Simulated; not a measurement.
# Bands by layer and vacuum level of the (111) face of CsCl-type SrCd (slab Sr6Cd5), part 3 of 3

How far below the vacuum do the levels of the (111) face of CsCl-type SrCd (slab Sr6Cd5) lie, and where along the normal do they sit?

DFT, PBEsol, plane-wave PAW, default files, scalar-relativistic (the session's first sound run).

So far. Step 2 (Bands by layer): The largest force component on a free atom is 0.008 eV/Å, so the atoms are at rest for these settings too. At the Fermi level the DOS is 9.23 states/eV a cell. Step 3 (With spin–orbit coupling): Of the bands kept, 4 cross the Fermi level on this path (spinor bands, one electron each).

**4. Density and potential on the grid**

This step: DFT, PBEsol, plane-wave PAW, default files, scalar-relativistic.

The density, the localisation function and the potential are written on the grid, to look at the bonding.

input.yaml reads:

```yaml
crystal:
  lattice:
    - [5.6610968902, 0.0, 0.0]
    - [2.8305484451, 4.9026537202, 0.0]
    - [0.0, 0.0, 24.5556656378]
  atoms:
    - { symbol: Sr, position: [0.3333333333, 0.3333333333, 0.7333059774] }
    - { symbol: Cd, position: [0.6666666667, 0.6666666667, 0.6846006346] }
    - { symbol: Sr, position: [0.0, 0.0, 0.6388874948] }
    - { symbol: Cd, position: [0.3333333333, 0.3333333333, 0.5955255828] }
    - { symbol: Sr, position: [0.6666666667, 0.6666666667, 0.547059061] }
    - { symbol: Cd, position: [0.0, 0.0, 0.5] }
    - { symbol: Sr, position: [0.3333333333, 0.3333333333, 0.452940939] }
    - { symbol: Cd, position: [0.6666666667, 0.6666666667, 0.4044744172] }
    - { symbol: Sr, position: [0.0, 0.0, 0.3611125052] }
    - { symbol: Cd, position: [0.3333333333, 0.3333333333, 0.3153993654] }
    - { symbol: Sr, position: [0.6666666667, 0.6666666667, 0.2666940226] }
kpoints:
  mp_grid: { grid: [12, 12, 1] }
scf:
  occupations: { method: fermi_dirac, width: 0.05 }
  n_extra_bands: 10
hamiltonian:
  xc: pbesol
  pseudopotentials: { kind: paw }
output:
  forces: true
  write_density: true
  write_potential: true
  elf: true
  volumetric_format: npy
```

On the command line:

```console
> dft run input.yaml --threads 8 --pin off --max-ram 20480MiB --backend cpu --events-out ev --progress --plain --runs-dir out
```

Numbers of over 12 decimals in the logs are rounded to 6 here.

Log:

```text
[...]
Crystal: 11 atoms, lattice volume = 681.528 Å³
Basis set: ecut = 420 eV, 13355 PW (Γ), exchange–correlation on 80×80×360 points (8 copies of the dense FFT grid, shifted against one another)
Bands: 90, of which v1, the nominal top of the filled ones, is band 80 counted from 1 (79 counted from 0)
Symmetry: 12 space group operations
[...]
k-points: 19 of 144
[...]
SCF iter   1: F=—  HF=-61875.240814 eV  |F-HF|=—  |Δ(HF+E_count)|=         —  Δρ=2.07e-3  dr2=3.73e-2  ethr=1.77e-3  ⟨swp⟩=12.1  Hψ=8629  notcnv=0
[...]
SCF iter   8: F=-61875.253958 eV  HF=-61875.253958 eV  |F-HF|=3.68e-8  |Δ(HF+E_count)|=   2.58e-7  Δρ=1.78e-6  dr2=6.46e-8  ethr=6.25e-11  ⟨swp⟩=13.9  Hψ=15697  notcnv=0
SCF 1 converged in 8 iterations: F = -61875.253958 eV  dr2 = 6.46e-8
[...]
SCF converged after 8 iterations
Free energy (F): -61875.253958 eV
[...]
Internal energy: -61875.177155 eV  (E = F + TS)
E sigma→0 (E₀):  -61875.215557 eV
Entropy (-TS):   -0.076803 eV (-6.982 meV/atom)
Fermi energy:    3.612844 eV
[...]
--- Forces (eV/Å), atoms counted from 1 ---
  atom   1  Sr    -0.00000000     0.00000000     0.00025738
  atom   2  Cd    -0.00000000    -0.00000000     0.00530524
  atom   3  Sr    -0.00000000     0.00000000     0.00800142
  atom   4  Cd     0.00000000    -0.00000000    -0.00277858
  atom   5  Sr    -0.00000000    -0.00000000    -0.09353240
  atom   6  Cd     0.00000000     0.00000000     0.00000000
  atom   7  Sr     0.00000000     0.00000000     0.09353240
  atom   8  Cd     0.00000000     0.00000000     0.00277858
  atom   9  Sr    -0.00000000    -0.00000000    -0.00800142
  atom  10  Cd    -0.00000000     0.00000000    -0.00530524
  atom  11  Sr     0.00000000    -0.00000000    -0.00025738
  max |Σ_I F_I| component: 7.17e-17 eV/Å
--- Band table (eV; the first three rows and the last of 19) ---
  k-point 0: bands = [... 76 lower, 2.9595, 3.3649, 3.3649, 3.6556, 4.0215, 4.0215, 4.1040, 4.6340, ... 6 higher]
  k-point 1: bands = [... 76 lower, 2.9923, 3.1959, 3.3894, 3.6683, 3.9738, 4.0282, 4.2581, 4.3755, ... 6 higher]
  k-point 2: bands = [... 76 lower, 3.0674, 3.0863, 3.2961, 3.4576, 3.8662, 4.0460, 4.3328, 4.5476, ... 6 higher]
  k-point 18: bands = [... 76 lower, 2.2777, 2.5464, 3.1411, 3.1411, 4.0530, 4.2265, 4.2265, 4.4125, ... 6 higher]
```

Elapsed: 15 s, on 8 threads of Arm Neoverse V1, shared host; peak memory 2.9 GiB.

Numbers from this step:

```
free energy             : -61875.2540 eV
energy at zero smearing : -61875.2156 eV
smearing term TS        : 0.07680 eV
Fermi energy            : 3.613 eV
```

ELF in the ca plane at fractional y = 0.333, with atoms of Sr and Cd within 0.2 Å of it. It is the smooth field of the valence electrons, not physical close to the nuclei.

Ten even steps from '0' (0.00) to '9' (0.85), each cell a mean:
```
00000000000122111112232222234444433221122211
00000000001111110001111111233444433211111111
00000000001111100000111111233444433211000001
00000000000111111111222111233444433211111111
00000000000122221223343222333333333322223222
00000000000122333344444333321111122333333333
00000000000112344443333333211233101343332233
00000000000112344432343233203799720233234323
00000000000012344323576422117988961132357642
00000000000012334324798532129823982132479842
00000000000012334324687422128955971132468742
00000000000012344333454323115999941233345432
00000000000112344433232233201466411243223223
00000000000112334444433333321011012334333333
00000000000122222234444333333222233333333333
```
Columns run along c (16.0 Å, from fractional 0.00 to 0.65 of the cell), rows up along a (5.7 Å). Atoms in or near the plane, at fractional coordinates: Cd at (0.60, 0.33), Sr at (0.45, 0.33), Cd at (0.32, 0.33).

Valence density in the ca plane at fractional y = 0.333, with atoms of Sr and Cd within 0.2 Å of it. It is the smooth field of the valence electrons, not physical close to the nuclei.

Ten steps, logarithmic in the rise over the least value, from '0' (0 e/Å³) to '9' (22 e/Å³), each cell a mean:
```
00000000000000000000000000000000000000000000
00000000000000000000000000000000000000000000
00000000000000000000000000000000000000000000
00000000000000000000000000000000000000000000
00000000000000000000000000000000000000000000
00000000000000000000000000000000000000000000
00000000000000000001111100000111100000111110
00000000000000000012344210001333210001234421
00000000000000000014787420012455420001478741
00000000000000000025899621013555531012589962
00000000000000000015898521013555521002589852
00000000000000000013565310002344310001356531
00000000000000000001222110000122100000122211
00000000000000000000111000000000000000011100
00000000000000000000000000000000000000000000
```
Columns run along c (16.0 Å, from fractional 0.00 to 0.65 of the cell), rows up along a (5.7 Å). Atoms in or near the plane, at fractional coordinates: Cd at (0.60, 0.33), Sr at (0.45, 0.33), Cd at (0.32, 0.33).

Electrostatic potential energy in the ca plane at fractional y = 0.333, with atoms of Sr and Cd within 0.2 Å of it. With pseudopotentials it is smooth inside the atoms' cores, unlike the true potential.

Values in eV, 8 rows by 16 columns, each cell a mean:
```
  6   6   6   6   6   5   4   4   5   5   6   6   5   4   5   4
  6   6   6   6   6   5   3   4   4   4   6   7   5   4   4   4
  6   6   6   6   6   5   5   5   5   5   5   5   5   5   5   5
  6   6   6   6   6   6   6   0   2   5   0  -3   4   6   0   3
  6   6   6   6   7   7   3 -19 -13   3 -15 -26  -1   1 -21 -10
  6   6   6   6   7   7   2 -23 -17   3 -19 -28  -3  -1 -25 -14
  6   6   6   6   6   7   5  -7  -3   5  -5 -13   2   4  -8  -1
  6   6   6   6   6   6   5   5   5   6   4   4   5   6   5   5
```
Columns run along c (16.0 Å, from fractional 0.00 to 0.65 of the cell; values clipped at the 3rd and 97th percentile), rows up along a (5.7 Å). Atoms in or near the plane, at fractional coordinates: Cd at (0.60, 0.33), Sr at (0.45, 0.33), Cd at (0.32, 0.33).

**5. Constant-energy maps**

Analysers record intensity over the zone at fixed energy, so the same weights are taken on a square grid of wave vectors.

input.yaml, as its differences from that of step 4:

```diff
@@ -21,3 +21,3 @@
   occupations: { method: fermi_dirac, width: 0.05 }
-  n_extra_bands: 10
+  n_extra_bands: 22
 hamiltonian:
@@ -27,5 +27,20 @@
   forces: true
-  write_density: true
   write_potential: true
-  elf: true
-  volumetric_format: npy
+  volumetric_format: []
+  eigenstates:
+    kpoints:
+      - [0.2837117, 0.021532, 0.0]
+      - [0.3553405, 0.0573464, 0.0]
+      - [0.4269694, 0.0931608, 0.0]
+      - [0.4985982, 0.1289752, 0.0]
+      - [-0.429773, 0.1647897, 0.0]
+      - [-0.3581441, 0.2006041, 0.0]
+      # [... 113 more points ...]
+      - [-0.0716288, -0.0358144, 0.0]
+      - [0.0, 0.0, 0.0]
+    e_range: [-3.0, 1.5]
+    unfold:
+      supercell_matrix: [[1, 0, 0], [0, 1, 0], [0, 0, 1]]
+      layers:
+        axis: 3
+        edges: [0.103798, 0.382793, 0.3839, 0.6161, 0.617206, 0.896201]
```

Log:

```text
[...]
Crystal: 11 atoms, lattice volume = 681.528 Å³
Basis set: ecut = 420 eV, 13355 PW (Γ), exchange–correlation on 80×80×360 points (8 copies of the dense FFT grid, shifted against one another)
Bands: 102, of which v1, the nominal top of the filled ones, is band 80 counted from 1 (79 counted from 0)
Symmetry: 12 space group operations
[...]
k-points: 19 of 144
[...]
SCF iter   1: F=—  HF=-61875.243466 eV  |F-HF|=—  |Δ(HF+E_count)|=         —  Δρ=2.08e-3  dr2=3.58e-2  ethr=1.77e-3  ⟨swp⟩=10.8  Hψ=9882  notcnv=0  defer=47
[...]
SCF iter   9: F=-61875.253958 eV  HF=-61875.253958 eV  |F-HF|=1.04e-8  |Δ(HF+E_count)|=   1.44e-8  Δρ=1.14e-6  dr2=1.56e-8  ethr=6.25e-11  ⟨swp⟩=19.2  Hψ=15573  notcnv=0
SCF 1 converged in 9 iterations: F = -61875.253958 eV  dr2 = 1.56e-8
[...]
SCF converged after 9 iterations
Free energy (F): -61875.253958 eV
[...]
Internal energy: -61875.177156 eV  (E = F + TS)
E sigma→0 (E₀):  -61875.215557 eV
Entropy (-TS):   -0.076802 eV (-6.982 meV/atom)
Fermi energy:    3.612772 eV
[...]
--- Forces (eV/Å), atoms counted from 1 ---
  atom   1  Sr     0.00000000     0.00000000     0.00024931
  atom   2  Cd     0.00000000    -0.00000000     0.00529727
  atom   3  Sr     0.00000000     0.00000000     0.00799204
  atom   4  Cd    -0.00000000    -0.00000000    -0.00277114
  atom   5  Sr     0.00000000    -0.00000000    -0.09354352
  atom   6  Cd     0.00000000     0.00000000     0.00000000
  atom   7  Sr     0.00000000     0.00000000     0.09354352
  atom   8  Cd     0.00000000     0.00000000     0.00277114
  atom   9  Sr     0.00000000    -0.00000000    -0.00799204
  atom  10  Cd     0.00000000     0.00000000    -0.00529727
  atom  11  Sr     0.00000000    -0.00000000    -0.00024931
  max |Σ_I F_I| component: 2.14e-17 eV/Å
--- Band table (eV; the first three rows and the last of 19) ---
  k-point 0: bands = [... 76 lower, 2.9594, 3.3649, 3.3649, 3.6556, 4.0214, 4.0214, 4.1040, 4.6339, ... 18 higher]
  k-point 1: bands = [... 76 lower, 2.9922, 3.1959, 3.3893, 3.6682, 3.9738, 4.0281, 4.2581, 4.3754, ... 18 higher]
  k-point 2: bands = [... 76 lower, 3.0673, 3.0863, 3.2961, 3.4576, 3.8662, 4.0459, 4.3327, 4.5476, ... 18 higher]
  k-point 18: bands = [... 76 lower, 2.2776, 2.5463, 3.1410, 3.1410, 4.0529, 4.2264, 4.2264, 4.4125, ... 18 higher]
```

It took 1.7 min on 8 threads; peak memory 5 GiB.

A(k, E = +0.00 eV), top over kx and ky. Zero: Fermi level; centre [0, 0, 0]; axes [1, 0, 0], [0, 1, 0].

Values in eV⁻¹, 12 rows by 16 columns, each cell a mean:
```
1.47 1.62 1.33 0.47 0.54 0.94 1.29 2.31 2.31 1.29 0.94 0.54 0.47 1.33 1.62 1.47
1.37 1.30 1.31 0.44 0.30 0.41 0.85 1.92 1.92 0.85 0.41 0.30 0.44 1.31 1.30 1.37
1.49 1.80 1.45 0.65 0.72 1.09 1.38 2.20 2.20 1.38 1.09 0.72 0.65 1.45 1.80 1.49
1.94 2.21 1.96 1.86 1.82 1.50 1.39 1.41 1.41 1.39 1.50 1.82 1.86 1.96 2.21 1.94
1.12 0.97 1.30 2.20 1.67 1.45 1.24 1.08 1.08 1.24 1.45 1.67 2.20 1.30 0.97 1.12
0.42 0.36 1.01 1.38 1.45 1.41 0.88 1.06 1.06 0.88 1.41 1.45 1.38 1.01 0.36 0.42
0.42 0.36 1.01 1.38 1.45 1.41 0.88 1.06 1.06 0.88 1.41 1.45 1.38 1.01 0.36 0.42
1.12 0.97 1.30 2.20 1.67 1.45 1.24 1.08 1.08 1.24 1.45 1.67 2.20 1.30 0.97 1.12
1.94 2.21 1.96 1.86 1.82 1.50 1.39 1.41 1.41 1.39 1.50 1.82 1.86 1.96 2.21 1.94
1.49 1.80 1.45 0.65 0.72 1.09 1.38 2.20 2.20 1.38 1.09 0.72 0.65 1.45 1.80 1.49
1.37 1.30 1.31 0.44 0.30 0.41 0.85 1.92 1.92 0.85 0.41 0.30 0.44 1.31 1.30 1.37
1.47 1.62 1.33 0.47 0.54 0.94 1.29 2.31 2.31 1.29 0.94 0.54 0.47 1.33 1.62 1.47
```
Columns: kx (Å⁻¹) from -0.795 to 0.795; rows upwards: ky (Å⁻¹) from -0.795 to 0.795.

A(k, E = -0.50 eV), top over kx and ky. Zero: Fermi level; centre [0, 0, 0]; axes [1, 0, 0], [0, 1, 0].

Ten even steps from '_' (0.42 eV⁻¹) to '@' (2.32 eV⁻¹):
```
**==::....++__::::::--::::::__++....::==**
##**==++::--__::..==..==..::__--::++==**##
**##%%____**==++..--__--..++==**____%%##**
##++--==----__::..==..==..::__----==--++##
++==::::__++__::::::==::::::__++__::::==++
**==--::++..--%%**++==++**%%--..++::--==**
--::..__..::--##**##**##**##--::..__..::--
--..==----==**%%##%%##%%##%%**==----==..--
__++....::==++####******####++==::....++__
__----++--++%%##++==::==++##%%++--++----__
==**____####**@@**::::::**@@**####____**==
__----++--++%%##++==::==++##%%++--++----__
__++....::==++####******####++==::....++__
--..==----==**%%##%%##%%##%%**==----==..--
--::..__..::--##**##**##**##--::..__..::--
**==--::++..--%%**++==++**%%--..++::--==**
++==::::__++__::::::==::::::__++__::::==++
##++--==----__::..==..==..::__----==--++##
**##%%____**==++..--__--..++==**____%%##**
##**==++::--__::..==..==..::__--::++==**##
**==::....++__::::::--::::::__++....::==**
```
Columns: kx (Å⁻¹) from -0.795 to 0.795; rows upwards: ky (Å⁻¹) from -0.795 to 0.795.

Levels are drawn here with a half width of 0.1 eV, so heights of A(k,E) don't compare between steps with other widths.

In the map at +0.00 eV the intensity peaks 0.56 Å⁻¹ from the map's centre (the map runs past the first zone), and 77 % of the points pass 30 % of that peak; the grid step of 0.08 Å⁻¹ is coarse against sharp contours.

**6. Summary of results**

```
work function                                                                : 2.48 eV
states held at the top                                                       : 2.91 eV at M (47 % on each face); 2.95 eV at M (48 % on each face)
Cd 4d centre of the filled part above −10 eV, from the plotted curve, middle : -8.48 eV
```

In words: The Fermi level of the (111) face of CsCl-type SrCd (slab Sr6Cd5) lies 2.48 eV below the vacuum. 2 levels of weight over 0.3 between −3.0 and 3.0 eV at the labelled points keep to the outer layers (over 36 % in the top region, under 6 % in the middle), as surface states do; of these the nearest to the zero is at 2.91 eV (M), an empty state that only inverse or two-photon photoemission would see. At 21.2 eV the valence spectrum has its highest listed peak within 10.8 eV at 8.4 eV (Cd 4d). At 1486.7 eV the valence spectrum has its highest listed peak within 13 eV at 8.4 eV (Cd 4d). The shell named is the one with most of the intensity, cross sections included, not always the one with most states there. With spin-orbit coupling on, the work function stays within 0.02 eV. Semilocal functionals put filled localised shells such as Cd 4d too near the top of the filled states. Small or evenly spaced maxima in the DOS and spectra can be ripples of the k-mesh or the slab's few quantum-well levels. The slab's own atoms span 11.5 Å, so bulk bands appear as a few quantum-well levels, and states of the two faces can mix.

[Logs are printed without paths, hosts, clocks, repeated set-up lines and the standing remarks that a program may print on its own settings, such as how far it seeks lower states.]

[Hosts, paths, dates, database ids (printed as entryN), source tags and the programs' standing remarks are cut or masked in the printed files.]

[Maps of the electrostatic potential energy from the program leave out the sawtooth potential of an applied field or a dipole correction, so their vacuum need not be flat; work functions include it.]
